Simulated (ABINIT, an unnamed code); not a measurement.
**K2PtC2 (P-3m1): G0W0 on several meshes in ABINIT**

Wanted: mesh dependence and cost of G0W0 for K2PtC2 (P-3m1).

Main program and level: ABINIT 10.8.3; LDA and many-body steps on it, plane waves.

## 1. Starting point

Symmetry: P-3m1, No. 164, trigonal system. Conventional cell: a = 5.138 Å, b = 5.138 Å, c = 5.195 Å, α = 90.00°, β = 90.00°, γ = 120.00°. Nearest to K lie 6 C at 3.01 to 3.46 Å and 3 Pt at 3.30 Å. Pt has 4 C at 1.96 to 3.23 Å and 6 K at 3.30 Å nearest. Nearest to C lie 1 C at 1.27 Å and 2 Pt at 1.96 to 3.23 Å and 6 K at 3.01 to 3.46 Å. Farther neighbours are not listed.

The cell and positions are those that the Materials Project relaxed with its own functionals (PBE, PBE+U or r2SCAN), kept fixed. Spin-orbit coupling is left out unless a step names it.

## 2. Empty states on the mesh, 3×3×2 mesh, 234 bands

This step: ABINIT 10.8.3; DFT, LDA, plane waves, norm-conserving pseudopotentials.

The sums over transitions need many empty states on a uniform mesh; this step solves for them.

run.abi reads:

```
acell 3*1.0 Angstrom
rprim 
  5.138339320813 -0.000000000003 0.000000000000
  -2.569169660404 4.449932385090 0.000000000000
  0.000000000000 0.000000000000 5.194543300000
ntypat 3
znucl 19 78 6
natom 5
typat 1 1 2 3 3
xred 
  0.333333333333 0.666666666667 0.778237730000
  0.666666666667 0.333333333333 0.221762270000
  0.000000000000 0.000000000000 0.500000000000
  0.000000000000 0.000000000000 0.877886530000
  0.000000000000 0.000000000000 0.122113470000
pp_dirpath "pseudos"
pseudos "K.upf, Pt.upf, C.upf"
ecut 37
ngkpt 3 3 2
nshiftk 1
shiftk 0 0 0
kptopt 1
chksymbreak 0
iscf -2
irdden 1
istwfk *1
nband 234
nbdbuf 20
tolwfr 1e-09
nstep 60
prtvol 0
indata_prefix "in"
outdata_prefix "out"
tmpdata_prefix "tmp"
```

On the command line:

```sh
> OMP_NUM_THREADS=1 mpirun -n 4 abinit run.abi > log
```

Numbers of over 12 decimals in the logs are rounded to 6 here.

What it wrote:

```text
.Version 10.8.3 of ABINIT. v10.8.2 released Aug 2026.

 Symmetries : space group P-3 m 1 (#164); Bravais hP (primitive hexag.)
[... echo of the input left out ...]
== DATASET  1 ==================================================================
-   mpi_nproc: 4, omp_nthreads: 1 (-1 if OMP is not activated)

--- !DatasetInfo
iteration_state: {dtset: 1, }
dimensions: {natom: 5, nkpt: 6, mband: 234, nsppol: 1, nspinor: 1, nspden: 1, mpw: 8625, }
cutoff_energies: {ecut:  37.0, pawecutdg:  -1.0, }
[...]
2.77944    2.83522    2.83522    2.83890    2.83890    2.85305    2.87880    2.90792
   2.90793    2.91335    2.91336    2.93803    2.96546    2.96748    2.98957    2.99023
   2.99916    3.01430
 prteigrs : prtvol=0 or 1, do not print more k-points.

== END DATASET(S) ==============================================================
================================================================================

 -outvars: echo values of variables after computation  --------
            nband         234
             nkpt           6
          spgroup         164
 [... the other variables as echoed above ...]

 Calculation completed.
```

Run time: 3.3 min. Hardware: 4 MPI ranks of Arm Neoverse V2, shared host; peak memory 0.56 GiB.

Numbers from this step:

```yaml
gap: 1.142 eV
k_of_the_valence_top: 0, 0, 0.5
k_of_the_conduction_bottom: 0.3333, 0, 0.5
least_direct_gap: 1.171 eV
k_points_computed: 6
lowest_point_of_the_top_converged_band_above_the_valence_top: 70.5178 eV
```

On this mesh the gap is 1.142 eV.

The density comes from a self-consistent run that is not shown.

## 3. Screening, 3×3×2 mesh, 100 bands, screening to 114.3 eV

The RPA dielectric matrix is built and inverted for each q.

This step: RPA screening on LDA, plane waves, norm-conserving pseudopotentials.

Edit run.abi of step 2 so:

```diff
@@ -23,10 +23,11 @@
 chksymbreak 0
-iscf -2
-irdden 1
 istwfk *1
-nband 234
-nbdbuf 20
-tolwfr 1e-09
-nstep 60
-prtvol 0
+occopt 1
+irdwfk 1
+optdriver 3
+nband 100
+ecuteps 4.2
+inclvkb 2
+awtr 1
+symchi 1
 indata_prefix "in"
```

What it wrote:

```text
.Version 10.8.3 of ABINIT. v10.8.2 released Aug 2026.

 Symmetries : space group P-3 m 1 (#164); Bravais hP (primitive hexag.)
[... echo of the input left out ...]
== DATASET  1 ==================================================================
-   mpi_nproc: 4, omp_nthreads: 1 (-1 if OMP is not activated)

--- !DatasetInfo
iteration_state: {dtset: 1, }
dimensions: {natom: 5, nkpt: 6, mband: 100, nsppol: 1, nspinor: 1, nspden: 1, mpw: 8625, }
cutoff_energies: {ecut:  37.0, pawecutdg:  -1.0, }
electrons: {nelect:   4.40000000E+01, charge:   0.00000000E+00, occopt:   1.00000000E+00, tsmear:   1.00000000E-02, }

 SCREENING: Calculation of the susceptibility and dielectric matrices

 Based on a program developped by R.W. Godby, V. Olevano, G. Onida, and L. Reining.
 Incorporated in ABINIT by V. Olevano, G.-M. Rignanese, and M. Torrent.
.Using double precision arithmetic ; gwpc =  8

[... cell and pseudopotentials left out ...]
--------------------------------------------------------------------------------

 ==== K-mesh for the wavefunctions ====
 Number of points in the irreducible wedge :     6
[... list of points left out ...]
 Together with 12 symmetry operations and time-reversal symmetry
 yields    18 points in the full Brillouin Zone.

 ==== Q-mesh for the screening function ====
 Number of points in the irreducible wedge :     6
[... list of points left out ...]
 Together with 12 symmetry operations and time-reversal symmetry
 yields    18 points in the full Brillouin Zone.

 setmesh: FFT mesh size selected  =    32x   32x   36
          total number of points  =        36864

 vcoul_init : cutoff-mode = AUXILIARY_FUNCTION
 q-points for optical limit:   1
     1)      0.000010    0.000020    0.000030

- screening: taking advantage of time-reversal symmetry
- Maximum band index for partially occupied states nbvw = 22
- Remaining bands to be divided among processors   nbcw = 78
- Number of bands treated by each node ~19

 Number of electrons calculated from density =   44.0000; Expected =   44.0000
 average of density, n =  0.054895
 r_s =    1.6323
 omega_plasma =   22.6007 [eV]

 calculating chi0 at frequencies [eV] :
  1    0.000000E+00    0.000000E+00
  2    0.000000E+00    2.260070E+01

--------------------------------------------------------------------------------
  q-point number  1        q = ( 0.000000, 0.000000, 0.000000) [r.l.u.]
--------------------------------------------------------------------------------
[... chi0 elements left out ...]
 For q-point:  0.000010 0.000020 0.000030
  dielectric constant =  28.7366
  dielectric constant without local fields =  35.6896

  Average fulfillment of the sum rule on Im[epsilon] for q-point    1 :     51.33  [%]
[... wings left out ...]
  q-point number  2        q = ( 0.333333, 0.000000, 0.000000) [r.l.u.]
--------------------------------------------------------------------------------
[... chi0 elements left out ...]
  Average fulfillment of the sum rule on Im[epsilon] for q-point    2 :     60.94  [%]

 [... 4 further q-points ...]
```

Wall time 41 s (4 MPI ranks); peak memory 1.3 GiB; 2.7 min of CPU time.

This step gave:

* ε∞ with local fields, on this mesh, along the program's q direction: 28.74
* the same without local fields: 35.69
* plasma frequency: 22.60 eV
* plane waves in the screening matrix: 339

Local fields lower ε∞ by 19 %. On a Γ-centred mesh this coarse the value itself is usually too large, while a short band sum pulls it down.

## 4. 3×3×2

The self-energy is evaluated for the states that the input lists, and the levels follow from it, in one-shot runs by the linearised quasiparticle equation.

This step: G0W0 on LDA, plane waves, norm-conserving pseudopotentials.

Edit run.abi of step 3 so:

```diff
@@ -26,8 +26,19 @@
 irdwfk 1
-optdriver 3
+optdriver 4
 nband 100
+gwcalctyp 0
+ecutsigx 37
+symsigma 1
+nkptgw 3
+kptgw 
+  0.0000000000 0.0000000000 0.5000000000
+  0.3333333333 0.0000000000 0.5000000000
+  0.0000000000 0.0000000000 0.0000000000
+bdgw 
+  21 24
+  21 24
+  21 24
 ecuteps 4.2
-inclvkb 2
-awtr 1
-symchi 1
+irdscr 1
+ppmodel 1
 indata_prefix "in"
```

What it wrote:

```text
.Version 10.8.3 of ABINIT. v10.8.2 released Aug 2026.

 Symmetries : space group P-3 m 1 (#164); Bravais hP (primitive hexag.)
[... echo of the input left out ...]
== DATASET  1 ==================================================================
-   mpi_nproc: 4, omp_nthreads: 1 (-1 if OMP is not activated)

--- !DatasetInfo
iteration_state: {dtset: 1, }
dimensions: {natom: 5, nkpt: 6, mband: 100, nsppol: 1, nspinor: 1, nspden: 1, mpw: 8625, }
cutoff_energies: {ecut:  37.0, pawecutdg:  -1.0, }
electrons: {nelect:   4.40000000E+01, charge:   0.00000000E+00, occopt:   1.00000000E+00, tsmear:   1.00000000E-02, }

 SIGMA: Calculation of the GW corrections

 Based on a program developped by R.W. Godby, V. Olevano, G. Onida, and L. Reining.
 Incorporated in ABINIT by V. Olevano, G.-M. Rignanese, and M. Torrent.
.Using double precision arithmetic ; gwpc =  8

[... cell and pseudopotentials left out ...]
--------------------------------------------------------------------------------

 ==== K-mesh for the wavefunctions ====
 Number of points in the irreducible wedge :     6
[... list of points left out ...]
 Together with 12 symmetry operations and time-reversal symmetry
 yields    18 points in the full Brillouin Zone.

 ==== Q-mesh for screening function ====
 Number of points in the irreducible wedge :     6
[... list of points left out ...]
 Together with 12 symmetry operations and time-reversal symmetry
 yields    18 points in the full Brillouin Zone.

 vcoul_init : cutoff-mode = AUXILIARY_FUNCTION
 q-points for optical limit:   1
     1)      0.000010    0.000020    0.000030
 setmesh: FFT mesh size selected  =    48x   48x   54
          total number of points  =       124416

 Number of electrons calculated from density =   44.0000; Expected =   44.0000
 average of density, n =  0.054895
 r_s =    1.6323
 omega_plasma =   22.6007 [eV]

 === KS Band Gaps ===
  >>>> For spin  1
   Minimum direct gap =   1.1707 [eV], located at k-point      :   0.3333  0.0000  0.5000
   Fundamental gap    =   1.1416 [eV], Top of valence bands at :   0.0000  0.0000  0.5000
                                       Bottom of conduction at :   0.3333  0.0000  0.5000
 SIGMA fundamental parameters:
 PLASMON POLE MODEL  1
 number of plane-waves for SigmaX                 8589
 number of plane-waves for SigmaC and W            339
 number of plane-waves for wavefunctions          8589
 number of bands                                   100
 number of independent spin polarizations            1
 number of spinorial components                      1
 number of k-points in IBZ                           6
 number of q-points in IBZ                           6
 number of symmetry operations                      12
 number of k-points in BZ                           18
 number of q-points in BZ                           18
 number of frequencies for dSigma/dE                 9
 frequency step for dSigma/dE [eV]                0.25
 number of omega for Sigma on real axis              0
 max omega for Sigma on real axis  [eV]           0.00
 zcut for avoiding poles [eV]                     0.10

 EPSILON^-1 parameters (SCR file):
 dimension of the eps^-1 matrix on file            339
 dimension of the eps^-1 matrix used               339
 number of plane-waves for wavefunctions          8589
 number of bands                                   100
 number of q-points in IBZ                           6
 number of frequencies                               2
 number of real frequencies                          1
 number of imag frequencies                          1

 matrix elements of self-energy operator (all in [eV])

 Perturbative Calculation

--- !SelfEnergy_ee
iteration_state: {dtset: 1, }
kpoint     : [   0.000,    0.000,    0.500, ]
spin       : 1
KS_gap     :    2.019
QP_gap     :    3.091
Delta_QP_KS:    1.072
data: !SigmaeeData |
     Band     E0 <VxcDFT>   SigX SigC(E0)      Z dSigC/dE  Sig(E)    E-E0       E
       21   3.802 -18.380 -21.546   3.379   0.770  -0.299 -18.216   0.163   3.966
       22   3.802 -18.380 -21.546   3.379   0.770  -0.299 -18.216   0.163   3.966
       23   5.821 -11.100  -6.618  -2.936   0.799  -0.252  -9.865   1.236   7.057
       24   5.821 -11.100  -6.618  -2.936   0.799  -0.252  -9.865   1.236   7.057

--- !SelfEnergy_ee
iteration_state: {dtset: 1, }
kpoint     : [   0.333,    0.000,    0.500, ]
spin       : 1
KS_gap     :    1.171
QP_gap     :    1.899
Delta_QP_KS:    0.728
data: !SigmaeeData |
     Band     E0 <VxcDFT>   SigX SigC(E0)      Z dSigC/dE  Sig(E)    E-E0       E
       21   3.751 -18.317 -21.517   3.398   0.771  -0.297 -18.164   0.153   3.904
       22   3.773 -18.261 -21.416   3.359   0.770  -0.298 -18.104   0.157   3.931
[...]
--- !SelfEnergy_ee
iteration_state: {dtset: 1, }
kpoint     : [   0.000,    0.000,    0.000, ]
spin       : 1
KS_gap     :    4.930
QP_gap     :    5.719
Delta_QP_KS:    0.788
data: !SigmaeeData |
     Band     E0 <VxcDFT>   SigX SigC(E0)      Z dSigC/dE  Sig(E)    E-E0       E
[...]
22   2.347 -19.266 -23.897   4.622   0.753  -0.328 -19.273  -0.007   2.341
       23   7.278  -9.570  -5.253  -3.363   0.819  -0.221  -8.789   0.782   8.059
       24   7.775  -7.757  -3.120  -3.566   0.825  -0.213  -6.874   0.883   8.657

== END DATASET(S) ==============================================================
================================================================================

 -outvars: echo values of variables after computation  --------
           etotal      0.0000000000E+00
            nband         100
             nkpt           6
          spgroup         164
 [... the other variables as echoed above ...]

 Calculation completed.
```

The job ended after 15 s (4 MPI ranks; peak memory 1 GiB; 61 s of CPU time).

This step gave:

| Quantity | Value |
| --- | --- |
| G0W0 gap on the points computed | 1.863 eV |
| starting gap on the mesh | 1.142 eV |
| k of the valence top | 0, 0, 0.5 |
| k of the conduction bottom | 0.3333, 0, 0.5 |
| Z at the valence top | 0.77 |
| Z at the conduction bottom | 0.806 |
| least direct G0W0 gap on the computed points | 1.898 eV |

The gap on the mesh goes from 1.14 eV to 1.86 eV, a correction of +0.72 eV.

## 5. Empty states on the mesh, 3×3×4 mesh, 110 bands

This step: DFT, LDA, plane waves, norm-conserving pseudopotentials.

Edit run.abi of step 4 so:

```diff
@@ -18,3 +18,3 @@
 ecut 37
-ngkpt 3 3 2
+ngkpt 3 3 4
 nshiftk 1
@@ -23,22 +23,10 @@
 chksymbreak 0
+iscf -2
+irdden 1
 istwfk *1
-occopt 1
-irdwfk 1
-optdriver 4
-nband 100
-gwcalctyp 0
-ecutsigx 37
-symsigma 1
-nkptgw 3
-kptgw 
-  0.0000000000 0.0000000000 0.5000000000
-  0.3333333333 0.0000000000 0.5000000000
-  0.0000000000 0.0000000000 0.0000000000
-bdgw 
-  21 24
-  21 24
-  21 24
-ecuteps 4.2
-irdscr 1
-ppmodel 1
+nband 110
+nbdbuf 10
+tolwfr 1e-09
+nstep 60
+prtvol 0
 indata_prefix "in"
```

What it wrote:

```text
.Version 10.8.3 of ABINIT. v10.8.2 released Aug 2026.

 Symmetries : space group P-3 m 1 (#164); Bravais hP (primitive hexag.)
[... echo of the input left out ...]
== DATASET  1 ==================================================================
-   mpi_nproc: 4, omp_nthreads: 1 (-1 if OMP is not activated)

--- !DatasetInfo
iteration_state: {dtset: 1, }
dimensions: {natom: 5, nkpt: 10, mband: 110, nsppol: 1, nspinor: 1, nspden: 1, mpw: 8638, }
cutoff_energies: {ecut:  37.0, pawecutdg:  -1.0, }
[...]
1.37116    1.37432    1.39215    1.40494    1.41894    1.41894    1.43129    1.47572
   1.47572    1.48333    1.50723    1.50723    1.51264    1.51264    1.54265    1.55557
   1.55557    1.60517    1.62303    1.62404    1.62479    1.62615
 prteigrs : prtvol=0 or 1, do not print more k-points.

== END DATASET(S) ==============================================================
================================================================================

 -outvars: echo values of variables after computation  --------
            nband         110
             nkpt          10
          spgroup         164
 [... the other variables as echoed above ...]

 Calculation completed.
```

The job ended after 90 s (4 MPI ranks; peak memory 0.49 GiB).

Numbers from this step:

```yaml
gap: 1.142 eV
k_of_the_valence_top: 0, 0, 0.5
k_of_the_conduction_bottom: 0.3333, 0, 0.5
least_direct_gap: 1.171 eV
k_points_computed: 10
lowest_point_of_the_top_converged_band_above_the_valence_top: 36.80 eV
```

On this mesh the gap is 1.142 eV.

## 6. Screening, 3×3×4 mesh, 100 bands, screening to 114.3 eV

This step: RPA screening on LDA, plane waves, norm-conserving pseudopotentials.

Edit run.abi of step 5 so:

```diff
@@ -23,10 +23,11 @@
 chksymbreak 0
-iscf -2
-irdden 1
 istwfk *1
-nband 110
-nbdbuf 10
-tolwfr 1e-09
-nstep 60
-prtvol 0
+occopt 1
+irdwfk 1
+optdriver 3
+nband 100
+ecuteps 4.2
+inclvkb 2
+awtr 1
+symchi 1
 indata_prefix "in"
```

What it wrote:

```text
.Version 10.8.3 of ABINIT. v10.8.2 released Aug 2026.

 Symmetries : space group P-3 m 1 (#164); Bravais hP (primitive hexag.)
[... echo of the input left out ...]
== DATASET  1 ==================================================================
-   mpi_nproc: 4, omp_nthreads: 1 (-1 if OMP is not activated)

--- !DatasetInfo
iteration_state: {dtset: 1, }
dimensions: {natom: 5, nkpt: 10, mband: 100, nsppol: 1, nspinor: 1, nspden: 1, mpw: 8638, }
cutoff_energies: {ecut:  37.0, pawecutdg:  -1.0, }
electrons: {nelect:   4.40000000E+01, charge:   0.00000000E+00, occopt:   1.00000000E+00, tsmear:   1.00000000E-02, }

 SCREENING: Calculation of the susceptibility and dielectric matrices

 Based on a program developped by R.W. Godby, V. Olevano, G. Onida, and L. Reining.
 Incorporated in ABINIT by V. Olevano, G.-M. Rignanese, and M. Torrent.
.Using double precision arithmetic ; gwpc =  8

[... cell and pseudopotentials left out ...]
--------------------------------------------------------------------------------

 ==== K-mesh for the wavefunctions ====
 Number of points in the irreducible wedge :    10
[... list of points left out ...]
 Together with 12 symmetry operations and time-reversal symmetry
 yields    36 points in the full Brillouin Zone.

 ==== Q-mesh for the screening function ====
 Number of points in the irreducible wedge :    10
[... list of points left out ...]
 Together with 12 symmetry operations and time-reversal symmetry
 yields    36 points in the full Brillouin Zone.

 setmesh: FFT mesh size selected  =    32x   32x   36
          total number of points  =        36864

 vcoul_init : cutoff-mode = AUXILIARY_FUNCTION
 q-points for optical limit:   1
     1)      0.000010    0.000020    0.000030

- screening: taking advantage of time-reversal symmetry
- Maximum band index for partially occupied states nbvw = 22
- Remaining bands to be divided among processors   nbcw = 78
- Number of bands treated by each node ~19

 Number of electrons calculated from density =   44.0000; Expected =   44.0000
 average of density, n =  0.054895
 r_s =    1.6323
 omega_plasma =   22.6007 [eV]

 calculating chi0 at frequencies [eV] :
  1    0.000000E+00    0.000000E+00
  2    0.000000E+00    2.260070E+01

--------------------------------------------------------------------------------
  q-point number  1        q = ( 0.000000, 0.000000, 0.000000) [r.l.u.]
--------------------------------------------------------------------------------
[... chi0 elements left out ...]
 For q-point:  0.000010 0.000020 0.000030
  dielectric constant =  16.9885
  dielectric constant without local fields =  19.6539

  Average fulfillment of the sum rule on Im[epsilon] for q-point    1 :     51.54  [%]
[... wings left out ...]
  q-point number  2        q = ( 0.333333, 0.000000, 0.000000) [r.l.u.]
--------------------------------------------------------------------------------
[... chi0 elements left out ...]
  Average fulfillment of the sum rule on Im[epsilon] for q-point    2 :     61.07  [%]

 [... 8 further q-points ...]
```

Run time: 1.9 min. Hardware: 4 MPI ranks; peak memory 1.7 GiB; 7.8 min of CPU time.

This step gave:

* ε∞ with local fields, on this mesh, along the program's q direction: 16.99
* the same without local fields: 19.65
* plasma frequency: 22.60 eV
* plane waves in the screening matrix: 339

[end of part 1 of 2]

[Paths, hosts, dates, memory and timing lines, banners, echoed tables and standing remarks are left out of the program output.]

[Logs are printed without paths, hosts, clocks, repeated set-up lines and the standing remarks that a program may print on its own settings, such as how far it seeks lower states.]

[Runs of the session that timed out or met a known fault of the program may be left out.]

[Hosts, paths, dates, database ids (printed as entryN), source tags and the programs' standing remarks are cut or masked in the printed files.]

[G0W0 gaps are taken among the corrected bands and points alone; a level outside them can change the order at an edge.]

[Where the unnamed code stands beside ABINIT at settings called matched, ABINIT's density can come from a denser mesh and the files from another edition; pairs whose starting gaps differed by over 0.03 eV were left out, so agreement reads better than it is.]
